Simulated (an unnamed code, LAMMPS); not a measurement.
## An extra electron or hole in 42Ga2O3-58Al2O3 (mol %) with crystalline order left by the classical run (95 atoms)

Does an extra electron or hole in 42Ga2O3-58Al2O3 (mol %) with crystalline order left by the classical run (95 atoms) stay spread out, or do the atoms trap it?

Method: Kohn-Sham DFT, RPBE, PAW (set soft_2), plane waves, in the unnamed code.

## 1. The structure

The cell holds 95 atoms: 16 Ga, 22 Al and 57 O. Its edges and angles: a = 9.820 Å, b = 9.820 Å, c = 9.820 Å, α = 90.0°, β = 90.0°, γ = 90.0°. 95 atoms (16 Fe, 22 Al, 57 O) placed at random at 3.62 g/cm³, melted at 5000 K for 10 ps at fixed volume with the Morse and Coulomb pair potential with partial charges (Pedone, Malavasi, Menziani, Cormack and Segre, J. Phys. Chem. B 110, 11780 (2006)). Quenched from 5000 K to 300 K at 100 K/ps and fixed volume, held 10 ps at zero pressure, then minimised at fixed cell. Then Fe was replaced by Ga and the cell scaled by 1.006 (the potential has no terms for the new elements, so the cell is a start for a DFT relaxation).

What the set-up can't give: The quench rate of 100 K/ps far exceeds what a furnace or splat quench reaches, so expect more defects and frozen-in strain than in a real sample. The network of bonds at the start is that of the classical potential that made the cell, and needn't be the one that DFT or experiment would give. The Brillouin zone is sampled at Γ only, in a cell whose shortest periodic width is 10 Å.

## 2. Single point at the start

The forces at the start show how far the geometry lies from a minimum of this functional.

input.yaml reads:

```yaml
crystal:
  lattice:
    - [9.81985, 0.0, 0.0]
    - [0.0, 9.81985, 0.0]
    - [0.0, 0.0, 9.81985]
  atoms:
    - { symbol: Ga, position: [0.4423, 0.91222, 0.70249] }
    - { symbol: Ga, position: [0.22053, 0.69405, 0.74208] }
    - { symbol: Ga, position: [0.71797, 0.04625, 0.88625] }
    - { symbol: Ga, position: [0.20706, 0.80497, 0.0287] }
    - { symbol: Ga, position: [0.02935, 0.46206, 0.30495] }
    - { symbol: Ga, position: [0.58349, 0.01844, 0.43022] }
    - { symbol: Ga, position: [0.98077, 0.05649, 0.11156] }
    - { symbol: Ga, position: [0.2915, 0.03675, 0.2305] }
    - { symbol: Ga, position: [0.56123, 0.49261, 0.37029] }
    - { symbol: Ga, position: [0.72144, 0.59049, 0.83636] }
    - { symbol: Ga, position: [0.7622, 0.49505, 0.10097] }
    - { symbol: Ga, position: [0.7802, 0.70738, 0.3804] }
    - { symbol: Ga, position: [0.01439, 0.51763, 0.95983] }
    - { symbol: Ga, position: [0.03175, 0.22893, 0.5426] }
    - { symbol: Ga, position: [0.92323, 0.27753, 0.80382] }
    - { symbol: Ga, position: [0.94386, 0.80664, 0.84851] }
    - { symbol: Al, position: [0.1323, 0.02251, 0.8056] }
    - { symbol: Al, position: [0.73488, 0.8139, 0.63184] }
    - { symbol: Al, position: [0.63157, 0.33219, 0.86404] }
    - { symbol: Al, position: [0.67443, 0.26073, 0.59164] }
    - { symbol: Al, position: [0.15368, 0.26084, 0.9836] }
    - { symbol: Al, position: [0.4006, 0.46994, 0.93322] }
    - { symbol: Al, position: [0.06931, 0.77994, 0.28114] }
    - { symbol: Al, position: [0.88531, 0.00728, 0.42201] }
    - { symbol: Al, position: [0.34372, 0.75761, 0.43061] }
    - { symbol: Al, position: [0.95571, 0.54738, 0.59586] }
    - { symbol: Al, position: [0.14083, 0.92371, 0.54771] }
    - { symbol: Al, position: [0.57623, 0.24606, 0.16022] }
    - { symbol: Al, position: [0.42401, 0.13751, 0.93669] }
    - { symbol: Al, position: [0.27405, 0.4506, 0.62264] }
    - { symbol: Al, position: [0.29809, 0.30015, 0.23118] }
    - { symbol: Al, position: [0.51496, 0.5908, 0.64648] }
    - { symbol: Al, position: [0.50713, 0.81429, 0.2168] }
    - { symbol: Al, position: [0.31132, 0.55731, 0.18322] }
    - { symbol: Al, position: [0.77354, 0.81159, 0.11235] }
    - { symbol: Al, position: [0.33966, 0.17266, 0.54038] }
    - { symbol: Al, position: [0.47463, 0.78111, 0.94491] }
    - { symbol: Al, position: [0.79087, 0.24308, 0.3328] }
    - { symbol: O, position: [0.09239, 0.85499, 0.69911] }
    - { symbol: O, position: [0.09974, 0.38029, 0.85886] }
    - { symbol: O, position: [0.92618, 0.37864, 0.63385] }
    - { symbol: O, position: [0.60349, 0.79215, 0.0621] }
    - { symbol: O, position: [0.07112, 0.92918, 0.9464] }
    - { symbol: O, position: [0.37894, 0.63741, 0.02192] }
    - { symbol: O, position: [0.85325, 0.85384, 0.49852] }
    - { symbol: O, position: [0.21977, 0.2912, 0.59062] }
    - { symbol: O, position: [0.32212, 0.82987, 0.85078] }
    - { symbol: O, position: [0.90394, 0.78369, 0.23223] }
    - { symbol: O, position: [0.44614, 0.30116, 0.86316] }
    - { symbol: O, position: [0.51706, 0.00134, 0.86261] }
    - { symbol: O, position: [0.73726, 0.33225, 0.19119] }
    - { symbol: O, position: [0.26812, 0.4099, 0.05316] }
    - { symbol: O, position: [0.86381, 0.65462, 0.70896] }
    - { symbol: O, position: [0.40395, 0.91822, 0.36976] }
    - { symbol: O, position: [0.42228, 0.48953, 0.52378] }
    - { symbol: O, position: [0.15429, 0.20012, 0.15523] }
    - { symbol: O, position: [0.28595, 0.01428, 0.62022] }
    - { symbol: O, position: [0.13451, 0.56345, 0.61895] }
    - { symbol: O, position: [0.46549, 0.39461, 0.22574] }
    - { symbol: O, position: [0.12621, 0.93197, 0.20201] }
    - { symbol: O, position: [0.35204, 0.53599, 0.77034] }
    - { symbol: O, position: [0.57127, 0.71592, 0.79199] }
    - { symbol: O, position: [0.69048, 0.59708, 0.25002] }
    - { symbol: O, position: [0.64666, 0.66051, 0.52981] }
    - { symbol: O, position: [0.59293, 0.48362, 0.97496] }
    - { symbol: O, position: [0.41891, 0.66808, 0.29779] }
    - { symbol: O, position: [0.97128, 0.19087, 0.97199] }
    - { symbol: O, position: [0.63452, 0.19826, 0.9947] }
    - { symbol: O, position: [0.09973, 0.67133, 0.89935] }
    - { symbol: O, position: [0.68654, 0.3669, 0.4506] }
    - { symbol: O, position: [0.86877, 0.07889, 0.2663] }
    - { symbol: O, position: [0.4064, 0.16472, 0.11289] }
    - { symbol: O, position: [0.37382, 0.88863, 0.10973] }
    - { symbol: O, position: [0.78063, 0.12895, 0.50134] }
    - { symbol: O, position: [0.59444, 0.9163, 0.59007] }
    - { symbol: O, position: [0.82986, 0.43092, 0.90098] }
    - { symbol: O, position: [0.93818, 0.58858, 0.42386] }
    - { symbol: O, position: [0.60114, 0.14425, 0.29775] }
    [... 11 atom lines left out ...]
    - { symbol: O, position: [0.81745, 0.95656, 0.0281] }
    - { symbol: O, position: [0.833, 0.68144, 0.98175] }
    - { symbol: O, position: [0.79432, 0.90287, 0.77242] }
    - { symbol: O, position: [0.96177, 0.30324, 0.37713] }
    - { symbol: O, position: [0.0214, 0.12297, 0.71528] }
    - { symbol: O, position: [0.65352, 0.86249, 0.30626] }
kpoints:
  mp_grid: { grid: [1, 1, 1] }
hamiltonian:
  xc: rpbe
scf:
  occupations: { method: gaussian, width: 0.025 }
output:
  forces: true
```

Launch:

```
> dft run input.yaml --threads 4 --pin off --max-ram 8192MiB --backend cpu --events-out ev --progress --plain --runs-dir out
```

Numbers of over 12 decimals in the logs are rounded to 6 here.

Output:

```text
[...]
Pseudopotentials: kind: paw
Pseudopotential: Ga, paw, valence charge 13, recommended cutoff 420 eV (normal), Ga.paw
Pseudopotential: Al, paw, valence charge 3, recommended cutoff 420 eV (normal), Al.paw
Pseudopotential: O, paw, valence charge 6, recommended cutoff 420 eV (normal), O.paw
[... 5 lines on functional and potentials left out ...]
Crystal: 95 atoms, lattice volume = 946.923 Å³
Basis set: ecut = 420 eV, 18613 PW (Γ), exchange–correlation on 144×144×144 points (8 copies of the dense FFT grid, shifted against one another)
Bands: 403, of which v1, the nominal top of the filled ones, is band 308 counted from 1 (307 counted from 0)
Symmetry: 1 space group operations
Space group: P1 (ITA 1), of the structure as read, at distance tolerance 9.8e-5 Å
k-points: 1
[... 10 lines on functional and potentials left out ...]
Initial density: superposition of atomic densities (neutral atoms: chi_scale 0, normalization atom), corrected by the library's trained network
Initial wavefunctions: pseudopotential atomic-orbital guess
[...]
SCF iter   1: F=—  HF=-105024.198269 eV  |F-HF|=—  |Δ(HF+E_count)|=         —  Δρ=5.44e-3  dr2=2.61e-1  ethr=1.77e-3  ⟨swp⟩=6.0  Hψ=1750  notcnv=0  defer=28
preconditioner: auto → Resta (q_TF=auto, 2.540 Å⁻¹)  ε∞=4.0  [insulator: Δε(μ)=2.711 eV  Ē_g=17.377 eV  σ=0.025 eV  W_gap=1.00  n_scr=250 (ndim 8)  ℏωp=29.9 eV  f_vac=0.016  D(μ)=0.00/eV (n_scr^D=0)  ε∞_Penn≈4.0]
SCF iter   2: F=—  HF=-105024.145985 eV  |F-HF|=—  |Δ(HF+E_count)|=   5.23e-2  Δρ=2.48e-3  dr2=3.52e-2  ethr=4.24e-5  ⟨swp⟩=2.0  Hψ=720  notcnv=0  defer=90
SCF iter   3: F=—  HF=-105024.148112 eV  |F-HF|=—  |Δ(HF+E_count)|=   2.13e-3  Δρ=1.06e-3  dr2=9.02e-3  ethr=5.71e-6  ⟨swp⟩=2.0  Hψ=620  notcnv=0  defer=44
automatic band count: iteration 3 solves 357 bands in place of 403: the levels show a gap, and the empty bands left out lie too high to hold charge; the band table lists the bands solved (type scf.n_extra_bands for more)
SCF iter   4: F=—  HF=-105024.149356 eV  |F-HF|=—  |Δ(HF+E_count)|=   1.24e-3  Δρ=2.88e-4  dr2=7.06e-4  ethr=1.46e-6  ⟨swp⟩=2.0  Hψ=481  notcnv=0  defer=44
SCF iter   5: F=—  HF=-105024.149529 eV  |F-HF|=—  |Δ(HF+E_count)|=   1.73e-4  Δρ=1.26e-4  dr2=1.44e-4  ethr=1.15e-7  ⟨swp⟩=2.0  Hψ=618  notcnv=0  defer=44
[...]
SCF iter   9: F=—  HF=-105024.150973 eV  |F-HF|=—  |Δ(HF+E_count)|=   5.80e-7  Δρ=4.80e-6  dr2=1.74e-7  ethr=1.62e-11  ⟨swp⟩=4.0  Hψ=1280  notcnv=0
SCF iter  10: F=-105024.150973 eV  HF=-105024.150973 eV  |F-HF|=1.35e-8  |Δ(HF+E_count)|=   1.06e-8  Δρ=9.98e-7  dr2=9.28e-9  ethr=1.62e-11  ⟨swp⟩=4.0  Hψ=1138  notcnv=0
SCF 1 converged in 10 iterations: F = -105024.150973 eV  dr2 = 9.28e-9
[...]
SCF converged after 10 iterations
Free energy (F): -105024.150973 eV
Harris-Foulkes:  -105024.150973 eV  (|F-HF|=1.35e-8)
Internal energy: -105024.150973 eV  (E = F + TS)
E sigma→0 (E₀):  -105024.150973 eV
Fermi energy:    9.229353 eV
--- Per-component energies (eV) ---
[...]
Σ components = -105024.150973   (vs F -105024.150973, Δ=0.00e0)
--- Forces (eV/Å), atoms counted from 1 ---
  atom   1  Ga    -0.29886417     0.27346453    -0.76103231
  atom   2  Ga    -0.03795342    -0.12900311    -0.14086643
  atom   3  Ga    -0.29802336    -0.26837717     0.44407576
  atom   4  Ga    -0.03797765    -0.15826661     0.88247181
[...]
atom  95  O      1.15648442     0.15218154     0.26757296
  max |Σ_I F_I| component: 4.58e-5 eV/Å
```

Elapsed: 13 s, on 4 threads of Arm Neoverse V1, shared host; peak memory 1.4 GiB; 50 s of CPU time.

The r.m.s. force at the start is 0.58 eV/Å.

## 3. Relaxation

With the cell held, the atoms are moved downhill towards a nearby minimum.

input.yaml reads:

```yaml
crystal:
  lattice:
    - [9.81985, 0.0, 0.0]
    - [0.0, 9.81985, 0.0]
    - [0.0, 0.0, 9.81985]
  atoms:
    [... the 95 atom lines of step 2 ...]
kpoints:
  mp_grid: { grid: [1, 1, 1] }
hamiltonian:
  xc: rpbe
scf:
  occupations: { method: gaussian, width: 0.025 }
output:
  forces: true
relax:
  f_tol: 0.05
  max_steps: 120
```

Output:

```text
[...]
Crystal: 95 atoms, lattice volume = 946.923 Å³
Basis set: ecut = 420 eV, 18613 PW (Γ), exchange–correlation on 144×144×144 points (8 copies of the dense FFT grid, shifted against one another)
Bands: 403, of which v1, the nominal top of the filled ones, is band 308 counted from 1 (307 counted from 0)
Symmetry: 1 space group operations
[...]
k-points: 1
[...]
SCF iter   1: F=—  HF=-105024.198269 eV  |F-HF|=—  |Δ(HF+E_count)|=         —  Δρ=5.44e-3  dr2=2.61e-1  ethr=1.77e-3  ⟨swp⟩=6.0  Hψ=1750  notcnv=0  defer=28
[...]
SCF iter   6: F=—  HF=-105024.150951 eV  |F-HF|=—  |Δ(HF+E_count)|=   1.46e-4  Δρ=4.53e-5  dr2=2.05e-5  ethr=2.33e-8  ⟨swp⟩=2.0  Hψ=620  notcnv=0  defer=90
SCF iter   7: F=-105024.150971 eV  HF=-105024.150969 eV  |F-HF|=1.73e-6  |Δ(HF+E_count)|=   1.81e-5  Δρ=2.05e-5  dr2=4.20e-6  ethr=3.33e-9  ⟨swp⟩=3.0  Hψ=1011  notcnv=0
SCF 1 converged in 7 iterations: F = -105024.150971 eV  dr2 = 4.20e-6
[...]
relax step   1: F+E_penalty+E_count = -105024.15097058 eV  Δ(F+E_penalty+E_count) = +0.000e0 eV  max|allowed force component| = 2.131e0 eV/Å  Δτ_max = 0.0000 Å  (7 SCF iters, dr2 threshold 6.25e-5 eV, accepted)
[...]
relax step   2: F+E_penalty+E_count = -105025.48594425 eV  Δ(F+E_penalty+E_count) = -1.335e0 eV  max|allowed force component| = 1.347e0 eV/Å  Δτ_max = 0.0584 Å  (6 SCF iters, dr2 threshold 1.00e-4 eV, accepted)
[...]
relax step   3: F+E_penalty+E_count = -105026.28552456 eV  Δ(F+E_penalty+E_count) = -7.996e-1 eV  max|allowed force component| = 4.754e-1 eV/Å  Δτ_max = 0.0813 Å  (6 SCF iters, dr2 threshold 1.00e-4 eV, accepted)
relax step   4: F+E_penalty+E_count = -105026.44857972 eV  Δ(F+E_penalty+E_count) = -1.631e-1 eV  max|allowed force component| = 4.221e-1 eV/Å  Δτ_max = 0.2000 Å  (8 SCF iters, dr2 threshold 2.82e-5 eV, accepted)
relax step   5: F+E_penalty+E_count = -105026.63235241 eV  Δ(F+E_penalty+E_count) = -1.838e-1 eV  max|allowed force component| = 2.744e-1 eV/Å  Δτ_max = 0.2000 Å  (7 SCF iters, dr2 threshold 2.22e-5 eV, accepted)
relax step   6: F+E_penalty+E_count = -105026.68412839 eV  Δ(F+E_penalty+E_count) = -5.178e-2 eV  max|allowed force component| = 1.579e-1 eV/Å  Δτ_max = 0.0801 Å  (6 SCF iters, dr2 threshold 3.18e-5 eV, accepted)
relax step   7: F+E_penalty+E_count = -105026.69631270 eV  Δ(F+E_penalty+E_count) = -1.218e-2 eV  max|allowed force component| = 3.416e-2 eV/Å  Δτ_max = 0.0462 Å  (6 SCF iters, dr2 threshold 8.26e-6 eV, accepted)
[...]
relax step   8: F+E_penalty+E_count = -105026.69631430 eV  Δ(F+E_penalty+E_count) = -1.600e-6 eV  max|allowed force component| = 3.435e-2 eV/Å  Δτ_max = 0.0000 Å  (4 SCF iters, accepted)
SCF converged after 4 iterations
Free energy (F): -105026.696314 eV
[...]
Internal energy: -105026.696314 eV  (E = F + TS)
E sigma→0 (E₀):  -105026.696314 eV
Fermi energy:    9.285833 eV
[...]
Σ components = -105026.696314   (vs F -105026.696314, Δ=0.00e0)
--- Forces (eV/Å), atoms counted from 1 ---
  atom   1  Ga    -0.00870294     0.00309549     0.00327149
  atom   2  Ga     0.00183023    -0.00958176    -0.00087625
  atom   3  Ga    -0.00061715     0.00732933     0.01638859
  atom   4  Ga     0.00562858    -0.00650162     0.00284759
[...]
atom  95  O      0.00860716    -0.00985893    -0.00966577
  max |Σ_I F_I| component: 2.53e-4 eV/Å
--- Relaxed structure (8 steps of the walk, 8 accepted, 0 SCFs on fresh bases) ---
  F+E_penalty+E_count = -105026.69631430 eV   max|allowed force component| = 3.435e-2 eV/Å
  atoms:
    - { symbol: Ga, position: [0.440799, 0.921305, 0.690886] }
    - { symbol: Ga, position: [0.221258, 0.696507, 0.740125] }
    - { symbol: Ga, position: [0.713063, 0.042729, 0.881236] }
    - { symbol: Ga, position: [0.192418, 0.812800, 0.023838] }
[...]
- { symbol: O, position: [0.651050, 0.852369, 0.289501] }
```

Elapsed: 72 s, on 4 threads; peak memory 1.4 GiB.

The relaxation converged after 8 steps, 2.55 eV below its start, with a largest force component of 0.034 eV/Å.

(Part 1 of 4 ends here.)

[Logs are printed without paths, hosts, clocks, repeated set-up lines and the standing remarks that a program may print on its own settings, such as how far it seeks lower states.]

[Hosts, paths, dates, database ids (printed as entryN), source tags and the programs' standing remarks are cut or masked in the printed files.]
